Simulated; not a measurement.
# C_Ca (+1) in a 54-atom cell of CaO (Fm-3m), part 2 of 2

Wanted: the geometry of C_Ca at charge +1 in CaO (Fm-3m), and the states that it brings. We take a cell of 54 host atoms with 1 Ca taken out and 1 C put in.

Plane-wave PAW DFT, r2SCAN; relaxation and single points of a defect supercell at fixed charge in a uniform background.

So far. Step 2 (Geometry, r2SCAN): Among the atoms that came to bonding distance: O34–C51 1.27 Å (from 2.40); O46–C51 1.27 Å (from 2.40).

## Step 3: Levels and charges at this geometry

Level of this step: plane-wave PAW DFT, r2SCAN; single point of a charged defect supercell on the structure relaxed with r2SCAN; PAW set soft_1.

Defect states can disperse in a cell of this size, so the energy is taken again at a 2×2×2 shifted mesh, on the relaxed structure. This run also reports how far each state near the gap is spread, and the spin density at the nuclei.

The sampling is now a 2×2×2 shifted mesh.

The input, qp1_M1.point/input.yaml:

```yaml
crystal:
  checkpoint: "../qp1_M1.relax.run"
  host: checkpoint
total_charge: 1
basis:
  ecutwfc: 500
  xc_grid: 2
hamiltonian:
  xc: r2scan
  pseudopotentials: { kind: paw, paw: { folder: soft_1 } }
kpoints:
  mp_grid: { grid: [2, 2, 2], shift: [0.5, 0.5, 0.5] }
magnetization:
  spin_polarized: true
  initial_magnetization: 1
  spin_locking: { lock_magnetization: hard }
scf:
  occupations: { method: fermi_dirac, width: 0.01 }
  max_iter: 80
output:
  forces: true
  eigenvalues: true
  charged_corrections:
    epsilon: 3.85
    static_epsilon: 16.67
    defect_position: [0.666667, 0.666667, 0.333333]
  eigenstates: { localisation: true }
  populations: true
  efg: {}
  band_densities: [{ bands: [v1, v1] }, { bands: [c1, c1] }]
  write_density: true
  write_potential: true
  volumetric_format: npy
checkpoint:
  read: "../qp1_M1.relax.run"
  write: "../qp1_M1.point.run"
  compress: false
  write_wavefunctions: false
  write_every: 100000
```

Run with:

```sh
dft run input.yaml --threads 4 --pin off --max-ram 15073MiB --backend cpu --events-out ev --progress --plain --runs-dir out
```

Numbers of over 12 decimals in the logs are rounded to 6 here.

Output:

```text
[...]
crystal.checkpoint: the structure is that of <dir>, a `relax` run, at its step 14: its result, under r2scan at a charge of 1 e; 54 atoms read, 0 with a starting moment; crystal.structure_sha256 for this input is
[...]
Crystal: 54 atoms, lattice volume = 744.345 Å³
Basis set: ecut = 500 eV, 18883 PW (Γ), exchange–correlation on 150×150×150 points (8 copies of the dense FFT grid, shifted against one another)
Bands: 267, of which v1, the nominal top of the filled ones, is band 213 counted from 1 (212 counted from 0)
Symmetry: 1 space group operations
[...]
k-points: 4 of 8 (time reversal used)
[...]
Stability of the state it starts from, as read at its close in the collinear treatment: not read, because the mixer in use, unlike msr1, does not test its closes by its own steps (another_mixer); its run was given moments
Starting moments: Σ|m| = 1 μB on 54 of 54 sites; this step starts from the density that it was given
[...]
SCF iter   8: F=-63070.786639 eV  HF=-63070.786639 eV  |F-HF|=3.22e-9  |Δ(HF+E_count)|=   6.44e-9  Δρ=6.36e-7 (↑6.36e-7 ↓5.95e-7)  dr2=8.19e-9  dr2_τ=1.66e-10  dr2_m=2.29e-10  M=1.000 μB ∫|m|=1.107 μB  ethr=1.18e-11  ⟨swp⟩=7.0  Hψ=11112  notcnv=0
SCF 1 converged in 8 iterations: F = -63070.786639 eV  dr2 = 8.19e-9
[...]
this state was not tested for a lower state beside it, because the mixer in use, unlike msr1, does not test its closes by its own steps (another_mixer; see scf.mixing.algorithm and scf.lower_state_search)
SCF converged after 8 iterations
Magnetization: 1.0000 μB (213.0000 up, 212.0000 down)
Absolute magnetization: 1.1085 μB (∫|ρ↑−ρ↓|, with the PAW one-centre terms)
[...]
Per-site moments (μB) at R_I (Å): [(0.00127014, 0.930774), (8.001122185017108e-5, 0.955261), (1.1014651527685672e-5, 0.985235), [... 51 left out ...]
Free energy (F): -63070.786639 eV
[...]
Internal energy: -63070.786639 eV  (E = F + TS)
E sigma→0 (E₀):  -63070.786639 eV
Fermi energy:    8.869982 (↑ 9.375067, ↓ 8.669623) eV
[...]
--- Forces (eV/Å), atoms counted from 1 ---
  atom   1  Ca     0.00127018     0.00073522     0.00005051
  atom   2  O      0.00391670     0.00319575    -0.00008931
  [... 10 atoms left out ...]
  atom  13  Ca    -0.00729821    -0.00175125    -0.00248697
  [... 14 atoms left out ...]
  atom  28  O      0.00649677     0.00689636     0.00765692
  [... 3 atoms left out ...]
  atom  32  O      0.00782274     0.01626454     0.00893180
  [... 1 atom left out ...]
  atom  34  O      0.04309098    -0.00037399     0.00611668
  [... 9 atoms left out ...]
  atom  44  O      0.01814282     0.00741773     0.00797174
  atom  45  Ca    -0.01160274     0.00114712    -0.01017631
  atom  46  O      0.00166968     0.04004719     0.00523264
  [... 2 atoms left out ...]
  atom  49  Ca    -0.01484014    -0.01477523    -0.00042622
  atom  50  O     -0.00041020    -0.00160936    -0.00286364
  atom  51  C     -0.02532017    -0.02422199     0.00254900
  [... 3 atoms left out ...]
  max |Σ_I F_I| component: 3.11e-2 eV/Å
--- PAW observables at the nuclei: V_zz in 10²¹ V/m², potentials from the cell's mean, atoms counted from 1 ---
  [... 24 lines on atoms farther from the defect left out ...]
  atom  13  Ca V_zz =    +1.045765   η = 0.4316   by run symmetry: allowed
            electrostatic potential = -2216.622115 V   contact ρ = 41613.851236 e/Å³   contact ρ_s (e/Å³): all electrons -0.011482, valence -0.011655
  [... 28 lines on atoms farther from the defect left out ...]
  atom  28  O  V_zz =    +1.169218   η = 0.0842   by run symmetry: allowed
[...]
atom  32  O  V_zz =    -0.768115   η = 0.2761   by run symmetry: allowed
[...]
atom  34  O  V_zz =   +10.745197   η = 0.7799   by run symmetry: allowed
[...]
atom  44  O  V_zz =    -0.768082   η = 0.2795   by run symmetry: allowed
[...]
atom  45  Ca V_zz =    +1.050102   η = 0.4292   by run symmetry: allowed
[...]
atom  46  O  V_zz =   +10.745076   η = 0.7799   by run symmetry: allowed
[...]
atom  49  Ca V_zz =    +1.742395   η = 0.3664   by run symmetry: allowed
[...]
atom  50  O  V_zz =    +1.092994   η = 0.0937   by run symmetry: allowed
[...]
atom  51  C  V_zz =    +5.265235   η = 0.5343   by run symmetry: allowed
[...]
--- Charged-cell corrections in eV (Makov–Payne, q = +1.000 e, ε = 3.850 of the electrons, 16.670 with the ions) ---
[...]
E_corr1          = +0.595995  (monopole, q²α_M/2εL)
  F Makov-Payne    = n/a  (the rows are of the electrons' constant alone; dft place-levels tells what screens the charge)
[...]
--- Band table (eV; the first three rows and the last of 8) ---
[...]
[... further k-points left out ...]
--- Löwdin populations: 54 sites ---
  site symbol       q [e]    m [muB]
     0     Ca      8.3339     0.0003
     1      O      7.3612     0.0000
  [... 10 atoms left out ...]
    12     Ca      8.3312    -0.0006
  [... 14 atoms left out ...]
    27      O      7.3274     0.0345
  [... 3 atoms left out ...]
    31      O      7.3641     0.0129
  [... 1 atom left out ...]
    33      O      6.6116     0.0930
  [... 9 atoms left out ...]
    43      O      7.3641     0.0130
    44     Ca      8.3311    -0.0006
    45      O      6.6117     0.0930
  [... 2 atoms left out ...]
    48     Ca      8.3285    -0.0005
    49      O      7.3295     0.0328
    50      C      3.5030     0.6695
  [... 3 atoms left out ...]
  spilling = 0.018117 (of n_electrons = 425.000000)
--- Band densities, each state counted as filled ---
  window                                       electrons  max residual (eV)  cut levels
  bands: [v1, v1]                    1.000000 + 1.000000             2.4e-4           0
  bands: [c1, c1]                    1.000000 + 1.000000             2.3e-4           0
```

The job ended after 4.2 min (4 threads of Arm Neoverse V1, shared host; peak memory 5.2 GiB; 15 min of CPU time).

Reading the cycles: dr2 is the Hartree energy of the density residual (eV), the measure of convergence; HF is the Harris–Foulkes estimate of the energy, which meets the free energy F at convergence.

Under r2SCAN at a 2×2×2 shifted mesh the largest force component on this structure is 0.04 eV/Å.

States next to the filling edge at the first k-point, on the run's own zero (eigenstates.tsv). The participation number counts the atoms that a state is spread over, of 54; bands count from 0.

```csv
spin,band,energy (eV),occupation,participation,largest share on,share
down,206,6.965,1.00,16.4,O44,0.12
down,207,7.016,1.00,19.5,O28,0.14
down,208,7.083,1.00,15.4,O50,0.14
down,209,7.091,1.00,13.3,O44,0.17
down,210,7.215,1.00,13.7,O28,0.15
down,211,7.223,1.00,9.5,O44,0.22
down,212,10.113,0.00,3.4,C51,0.51
down,213,11.807,0.00,6.0,C51,0.37
down,214,11.982,0.00,40.6,Ca23,0.05
down,215,12.042,0.00,41.8,Ca3,0.05
down,216,12.076,0.00,41.5,C51,0.05
up,207,6.989,1.00,20.5,O26,0.08
up,208,7.040,1.00,14.0,O32,0.16
up,209,7.071,1.00,10.1,O44,0.20
up,210,7.169,1.00,19.9,O32,0.10
up,211,7.200,1.00,13.5,O44,0.17
up,212,7.603,1.00,6.2,C51,0.31
up,213,11.130,0.00,3.4,C51,0.50
up,214,11.970,0.00,37.9,Ca23,0.06
up,215,12.041,0.00,41.8,Ca3,0.05
up,216,12.047,0.00,42.4,Ca25,0.04
up,217,12.271,0.00,33.9,Ca23,0.06
```

Under r2SCAN at the first k-point of a 2×2×2 shifted mesh, the highest filled state is spin up, spread over 6 of 54 atoms, and the lowest empty one, 2.51 eV above it, is spin down, spread over 3 of 54 atoms.

Löwdin populations of the atoms near the centre, and their excess over far atoms of the same element, which can also hold differences between inequivalent host sites (the log counts sites from 0):

```csv
atom,distance from the centre (Å),electrons,excess
C51,0.80,3.503,-
O46,1.79,6.612,-0.749
O34,1.79,6.612,-0.749
O28,2.55,7.327,-0.033
O50,2.56,7.330,-0.031
O44,2.58,7.364,0.004
O32,2.59,7.364,0.004
Ca49,3.23,8.329,-0.004
```

The largest moments in the atoms' spheres: C51 0.23, O46 0.07, O34 0.07, O28 0.04, O50 0.04, O44 0.01 μB.

Isotropic hyperfine couplings from the contact spin densities (Fermi contact term with core polarisation, no dipolar part), the largest:

```csv
atom,isotope,distance from the centre (Å),contact spin density (e/Å³),A (MHz)
C51,13C,0.80,4.98,829.1
O46,17O,1.79,0.754,-67.7
O34,17O,1.79,0.754,-67.7
O28,17O,2.55,0.171,-15.3
O50,17O,2.56,0.163,-14.6
Ca53,43Ca,3.62,0.177,-7.9
O44,17O,2.58,0.0510,-4.6
O32,17O,2.59,0.0508,-4.6
Ca29,43Ca,4.81,0.0427,-1.9
Ca1,43Ca,4.81,0.0408,-1.8
```

Spin density in the ac plane at fractional y = 0.667, through the centre, with atoms of Ca and C within 0.45 Å of it.

Values in units of 1e-1 e/Å³, 13 rows by 16 columns, each cell a mean:
```
0.0 0.0 0.0 0.0 0.0 0.0 0.0 0.0 0.0 0.0 0.0 0.0 0.0 0.0 0.0 0.0
0.0 0.0 0.0 0.0 0.0 0.0 0.0 0.0 0.0 0.0 0.0 0.0 0.0 0.0 0.0 0.0
0.0 0.0 0.0 0.0 0.0 0.0 0.0 0.0 0.0 0.0 0.0 0.0 0.0 0.0 0.0 0.0
0.0 0.0 0.0 0.0 0.0 0.0 0.0 0.0 0.0 0.0 0.0 0.0 0.0 0.0 0.0 0.0
0.0 0.0 0.0 0.0 0.0 0.0 0.0 0.0 0.0 0.0 0.0 0.0 0.0 0.0 0.0 0.0
0.0 0.0 0.0 0.0 0.0 0.0 0.0 0.0 0.0 0.0 0.0 0.0 0.0 0.0 0.0 0.0
0.0 0.0 0.0 0.0 0.0 0.0 0.0 0.0 0.0 0.1 0.5 0.1 0.0 0.0 0.0 0.0
0.0 0.0 0.0 0.0 0.0 0.0 0.0 0.0 0.1 1.3 4.8 1.4 0.0 0.0 0.0 0.0
0.0 0.0 0.0 0.0 0.0 0.0 0.0 0.0 0.0 0.5 3.8 4.2 0.4 0.0 0.0 0.0
0.0 0.0 0.0 0.0 0.0 0.0 0.0 0.0 0.0 0.0 0.2 0.5 0.2 0.0 0.0 0.0
0.0 0.0 0.0 0.0 0.0 0.0 0.0 0.0 0.0 0.0 0.0 0.0 0.0 0.0 0.0 0.0
0.0 0.0 0.0 0.0 0.0 0.0 0.0 0.0 0.0 0.0 0.0 0.0 0.0 0.0 0.0 0.0
0.0 0.0 0.0 0.0 0.0 0.0 0.0 0.0 0.0 0.0 0.0 0.0 0.0 0.0 0.0 0.0
```
Columns run along a (10.2 Å), rows up along c (10.2 Å). Atoms in or near the plane, at fractional coordinates: Ca at (0.99, 0.01), Ca at (0.01, 0.32), Ca at (0.00, 0.67), Ca at (0.33, 0.00), Ca at (0.34, 0.33), Ca at (0.33, 0.67), Ca at (0.67, 0.02), C at (0.67, 0.41), Ca at (0.67, 0.69).

Valence density in the ac plane at fractional y = 0.667, through the centre, with atoms of Ca and C within 0.45 Å of it. It is the smooth field of the valence electrons, not physical close to the nuclei.

Ten even steps from '_' (0.0 e/Å³) to '@' (6.4 e/Å³), each cell a mean:
```
##++::__________::**%%**..__________::++**==..________..++
::::..____________..----..____________......______________
__________________________________________________________
__________________________________________________________
__________________________________________________________
______________......______________::--::..____________....
==..__________::**++--____________--##%%++..________..==**
@@++..________::##@@##--__________..**@@%%--__________==%%
%%##--__________--####==..__________..==**--..________..++
::--::____________..--::________________....____________..
__________________________________________________________
__________________________________________________________
__________________________________........________________
________________....______________..::::::..____________..
==..__________..==**==..____________..::::..__________--++
@@**::________..++@@@@++..____________......__________--##
%%%%==__________..**%%##::____________________________..==
--==::____________..----..______________________________..
__________________________________________________________
__________________________________________________________
__________________________________________________________
________________....______________..::::____________..::::
==..__________::++**--..__________--####==..________::++##
@@++..________..**@@%%==__________::**@@%%--________..++@@
```
Columns run along a (10.2 Å), rows up along c (10.2 Å). Atoms in or near the plane, at fractional coordinates: Ca at (0.99, 0.01), Ca at (0.01, 0.32), Ca at (0.00, 0.67), Ca at (0.33, 0.00), Ca at (0.34, 0.33), Ca at (0.33, 0.67), Ca at (0.67, 0.02), C at (0.67, 0.41), Ca at (0.67, 0.69).

Electrostatic potential energy in the ac plane at fractional y = 0.667, through the centre, with atoms of Ca and C within 0.45 Å of it. With pseudopotentials it is smooth inside the atoms' cores, unlike the true potential.

Values in eV, 13 rows by 16 columns, each cell a mean:
```
-36  -9   9  10  -4 -37 -27   4  10   6 -17 -30  -3   9   7 -15
  6   6  10  11  10   6   3   7  10  10   8   6   7  10  11  10
  8  11  10   7   4   7  11  11   8  -1  -2   7  11  10   6   4
-24   4  10   0 -32 -31   1  10   8 -16 -50 -26   5   9  -4 -36
-52 -15   8   7 -21 -51 -23   6  10   2 -30 -39  -4   9   4 -30
 -6  -2   8  11   8  -3  -4   6  10   8   5   1   4  10  11   6
 10  10  10  10   8   9  10  11  10  -1 -12   4   9  10   9   9
 -6   8  11   6 -13 -16   4  12  12   0 -46 -32   6   9   1 -14
-52 -13   9   7 -20 -56 -31   5  12  12   2  -9   7  10   2 -37
-27 -15   6  11   6 -16 -21   2  11  13  13  13  12  13  10  -2
  8   7   9  10  10   9   8   9  10  10  11  13  13  12  10  10
  3  10  10   5  -5   0   9  11   8  -6 -12   4  11   9  -1  -9
-40   0  10   4 -33 -50 -13   9   9 -14 -54 -36   3   9  -7 -50
```
Columns run along a (10.2 Å; values clipped at the 3rd and 97th percentile), rows up along c (10.2 Å). Atoms in or near the plane, at fractional coordinates: Ca at (0.99, 0.01), Ca at (0.01, 0.32), Ca at (0.00, 0.67), Ca at (0.33, 0.00), Ca at (0.34, 0.33), Ca at (0.33, 0.67), Ca at (0.67, 0.02), C at (0.67, 0.41), Ca at (0.67, 0.69).

From the caveats of place-levels on the r2SCAN run of this state at a 2×2×2 shifted mesh, each cut to its opening words:

- charge +1 (1 μB): its alignment with the host at atomic sites is doubtful: the cell is too small to show whether the defect's potential has decayed: take a larger one
- charge +1 (1 μB): flagged: stability check not made

## Step 4: Results

```yaml
charge: +1
total_moment: 1.00 μB, locked in the input
energy_gained_in_the_first_finished_relaxation_of_this_state_as_set_up: 6.43 eV, from the randomly displaced start
largest_displacement_from_the_ideal_sites: 0.80 Å
neighbours_of_c51: O 1.27, O 1.27, O 2.66, O 2.68, Ca 2.82, Ca 3.14, Ca 3.14, Ca 3.15, Ca 3.15 Å
move_of_c51_off_its_site: 0.80 Å
highest_filled_state_at_the_first_k_point: spin up, spread over 6 of 54 atoms
lowest_empty_state_at_the_first_k_point: 2.51 eV above it, spin down, spread over 3 of 54 atoms
largest_contact_hyperfine_coupling: 829 MHz (13C, C51)
```

At charge +1 the cell relaxes by 6.43 eV from its start (a figure that depends in part on that start) in its first finished relaxation; after the last one (r2SCAN) atoms stand up to 0.80 Å from the ideal sites; at the first k-point the highest filled state is spread over 6 of 54 atoms and the lowest empty one lies 2.51 eV above it. place-levels (r2SCAN) holds charge +1 at 1 μB, and puts (+2/+1) at 3.34 eV (no change of the lowest state) and (+1/0) at 1.95 eV (no change of the lowest state) above the valence top, with a gap of 4.20 eV. The energy fell by 6.429 eV from the randomly displaced start; against the sites as typed, C51 ends farthest off, by 0.80 Å, once the mean shift is taken out. C51 ends 0.80 Å from where it was put, so the defect's name tells the start alone. Against a neutral run at the same places, place-levels reads the difference in charge as narrow (0.82 Å where it is widest against the cell, wide from 1.44 Å); the carrier so read can be that of either run. Keep in mind: r2SCAN makes the gap too small and tends to spread out bound carriers.

[Logs are printed without paths, hosts, clocks, repeated set-up lines and the standing remarks that a program may print on its own settings, such as how far it seeks lower states.]

[Hosts, paths, dates, database ids (printed as entryN), source tags and the programs' standing remarks are cut or masked in the printed files.]

[A defect's name tells the site on which it was built; relaxed atoms can leave that site.]

[For some hosts the program warned that the k-mesh of the response run may be too coarse for force constants and the static dielectric constant; such warnings are not shown here.]
